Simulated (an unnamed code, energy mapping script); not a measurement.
# MnSe: exchange couplings from total energies, part 2 of 2

How strongly do the moments of MnSe couple under PBE0? The plan is to run several orders and fit a Heisenberg model.

PBE0; plane waves, collinear spin, no spin–orbit coupling.

So far. Step 2 (Run 1 (parallel; cell A, 4 atoms)): The run ends ferromagnetic. Step 3 (Run 2 (compensated +−; cell A, 4 atoms)): The run ends antiferromagnetic, 84.10 meV a magnetic atom below the parallel order of its cell.

The database entry behind the starting cell is an old determination (1938), so it need not match the best structure at ambient conditions.

### Step 4. Parallel start in cell B (4 atoms)

A new cell needs its own zero of energy.

This run holds the same structure in another cell (c 7.128 → 5.820 Å, α 73.2 → 90.0°, β 73.2 → 90.0°, γ 60.0 → 90.0°).

File input.yaml:

```yaml
crystal:
  lattice:
    - [0.0, -2.91, -2.91]
    - [0.0, 2.91, -2.91]
    - [5.82, 0.0, 0.0]
  atoms:
    - { symbol: Mn, position: [0.5, 0.5, 0.5], spin: 4.5 }
    - { symbol: Mn, position: [0.0, 0.0, 0.0], spin: 4.5 }
    - { symbol: Se, position: [0.0, 0.5, 0.75] }
    - { symbol: Se, position: [0.5, 0.0, 0.25] }
magnetization:
  spin_polarized: true
kpoints:
  mp_grid: { grid: [6, 6, 4] }
hamiltonian:
  xc: pbe0
scf:
  occupations: { method: fermi_dirac, width: 0.05 }
output:
  eigenvalues: true
```

Started as:

```
$ dft run input.yaml --threads 4 --pin off --max-ram 8192MiB --backend cpu --events-out ev --progress --plain --runs-dir out
```

Numbers of over 12 decimals in the logs are rounded to 6 here.

The log of the run:

```text
[...]
Crystal: 4 atoms, lattice volume = 98.569 Å³
Basis set: ecut = 420 eV, 1923 PW (Γ)
Bands: 43, of which v1, the nominal top of the filled ones, is band 31 counted from 1 (30 counted from 0)
Symmetry: 16 space group operations
[...]
k-points: 30 of 144 (time reversal used)
[...]
Starting moments: Σ|m| = 9 μB on 2 of 4 sites
[...]
--- Band table (eV; the first three rows and the last of 60) ---
  k-point 0 ↑: bands = [... 27 lower, 2.3497, 2.4754, 2.4795, 3.2711, 4.5656, 4.5656, 7.3692, 7.3692, ... 8 higher]
  k-point 1 ↑: bands = [... 27 lower, 2.3141, 2.3683, 2.4603, 3.8972, 4.9578, 4.9578, 6.3511, 6.8811, ... 8 higher]
  k-point 2 ↑: bands = [... 27 lower, 2.2528, 2.4139, 2.4139, 5.0388, 5.0388, 5.8753, 5.8753, 5.8753, ... 8 higher]
  k-point 29 ↓: bands = [... 27 lower, 9.8972, 10.8542, 10.8542, 11.5993, 11.5993, 11.8789, 11.8789, 12.4314, ... 8 higher]
[key lines of the parts left out:]
Magnetization: 10.0000 μB (36.0000 up, 26.0000 down)
Free energy (F): -18741.341705 eV
Fermi energy:    8.477778 eV
```

Elapsed: 2.3 min, on 4 threads of Arm Neoverse V1, shared host; peak memory 3.4 GiB.

The run ends ferromagnetic. For each magnetic atom its energy differs from the parallel run of the first cell by -0.17 meV, an error that one common reference would have brought in.

### Step 5. Compensated +− start in cell B (4 atoms)

This order reverses 8 of the 12 neighbours at 4.12 Å and 0 of the 6 neighbours at 5.82 Å, counted for an average magnetic atom.

input.yaml: that of step 4 with these lines changed.

```diff
@@ -7,3 +7,3 @@
     - { symbol: Mn, position: [0.5, 0.5, 0.5], spin: 4.5 }
-    - { symbol: Mn, position: [0.0, 0.0, 0.0], spin: 4.5 }
+    - { symbol: Mn, position: [0.0, 0.0, 0.0], spin: -4.5 }
     - { symbol: Se, position: [0.0, 0.5, 0.75] }
```

The log of the run:

```text
[...]
Crystal: 4 atoms, lattice volume = 98.569 Å³
Basis set: ecut = 420 eV, 1923 PW (Γ)
Bands: 43, of which v1, the nominal top of the filled ones, is band 31 counted from 1 (30 counted from 0)
Symmetry: 8 space group operations
[...]
k-points: 30 of 144 (time reversal used)
[...]
Starting moments: Σ|m| = 9 μB on 2 of 4 sites
[...]
--- Band table (eV; the first three rows and the last of 60) ---
  k-point 0 ↑: bands = [... 27 lower, 4.0559, 5.7386, 6.1245, 6.1245, 10.0221, 10.7378, 10.8644, 11.4737, ... 8 higher]
  k-point 1 ↑: bands = [... 27 lower, 4.1139, 5.3273, 6.0880, 6.0880, 10.5529, 10.9149, 11.4736, 11.4912, ... 8 higher]
  k-point 2 ↑: bands = [... 27 lower, 4.1734, 4.9563, 6.0497, 6.0497, 10.9277, 11.4733, 11.6470, 12.1368, ... 8 higher]
  k-point 29 ↓: bands = [... 27 lower, 3.6483, 3.9682, 3.9682, 4.2592, 10.6638, 10.6638, 11.3349, 11.5696, ... 8 higher]
[key lines of the parts left out:]
Magnetization: 0.0000 μB (31.0000 up, 31.0000 down)
Free energy (F): -18741.561010 eV
Fermi energy:    8.120272 eV
```

Elapsed: 99 s, on 4 threads; peak memory 3.2 GiB.

The run ends antiferromagnetic, 109.65 meV a magnetic atom below the parallel order of its cell.

### Step 6. From energies to couplings

Each energy difference is a sum of couplings weighted by the pairs that the order reverses. A few near shells are fitted to the differences by least squares. Energies are those extrapolated to zero occupation width, not the free energies F.

The orders that converged (zero: parallel moments in the same cell):

| order | atoms | energy (meV a magnetic atom) | moments (μB) | moments kept as typed | opposed neighbours at 4.12, 5.82 Å |
| --- | --- | --- | --- | --- | --- |
| parallel in cell A | 4 | 0.00 | 4.43 | yes | 0, 0 |
| compensated +− in cell A | 4 | -84.10 | 4.37 | yes | 6, 6 |
| parallel in cell B | 4 | 0.00 | 4.43 | yes | 0, 0 |
| compensated +− in cell B | 4 | -109.65 | 4.35 | yes | 8, 0 |

Fitted to E = −Σ J e·e over ordered pairs of unit vectors (J > 0 favours parallel moments):

```csv
pair,distance (Å),neighbours,J (meV)
Mn–Mn,4.12,12,-6.85
Mn–Mn,5.82,6,-0.155
```

These orders cannot tell some unfitted shells from fitted ones: the value at 4.12 Å holds J(4.12) + 2 J(7.13); other unfitted shells add to the values wholly or in part. No temperature is drawn.

### Step 7. Against another level

The first set of orders, under PBE+U (4 eV), took 1.9 min of CPU time summed over its finished orders (seed run apart), these 36 min.

| quantity | this set | first set |
| --- | --- | --- |
| J at 4.12 Å, meV | -6.85 | -5.09 |
| J at 5.82 Å, meV | -0.155 | -0.131 |

The coupling that led in the first set goes from -5.09 to -6.85 meV.

### Step 8. Summary of results

| Item | Value |
| --- | --- |
| lowest order tried | compensated +− in cell B |
| largest fitted value (a combination of shells), Mn–Mn at 4.12 Å | -6.85 meV |

Of the orders tried, MnSe prefers the order “compensated +− in cell B” under PBE0, with 8 of 12 neighbours at 4.12 Å and 0 of 6 neighbours at 5.82 Å opposed. Orders that were not tried, spirals among them, may lie lower. The coupling at 4.12 Å is 1.3 times that of the first set, at 19 times the CPU time. The largest fitted value is -6.9 meV, at 4.12 Å. It is a combination of shells that these orders cannot split, so neither its size nor its sign can be laid on that pair alone. The orders also reverse pairs at 7.13 Å, which are not fitted, so the fitted values hold their part too. No fitted order reverses the pairs at 8.23 Å, so their coupling is unknown and is set to zero in the model. 2 energy differences fix 2 couplings with none to spare, so the fit tests nothing. In the fitted orders moments change by up to 1.8 % against the parallel run of the same cell, so their size stays put. With a near shell that the orders cannot separate, no temperature is given.

[Logs and program files are shortened in this print: banners, set-up blocks, solver, clock and traceback lines can be left out without a mark of their own.]

[Logs are printed without paths, hosts, clocks, repeated set-up lines and the standing remarks that a program may print on its own settings, such as how far it seeks lower states.]

[Hosts, paths, dates, database ids (printed as entryN), source tags and the programs' standing remarks are cut or masked in the printed files.]

[Where a cell is said to come from a database of computed structures, the database is the Materials Project.]
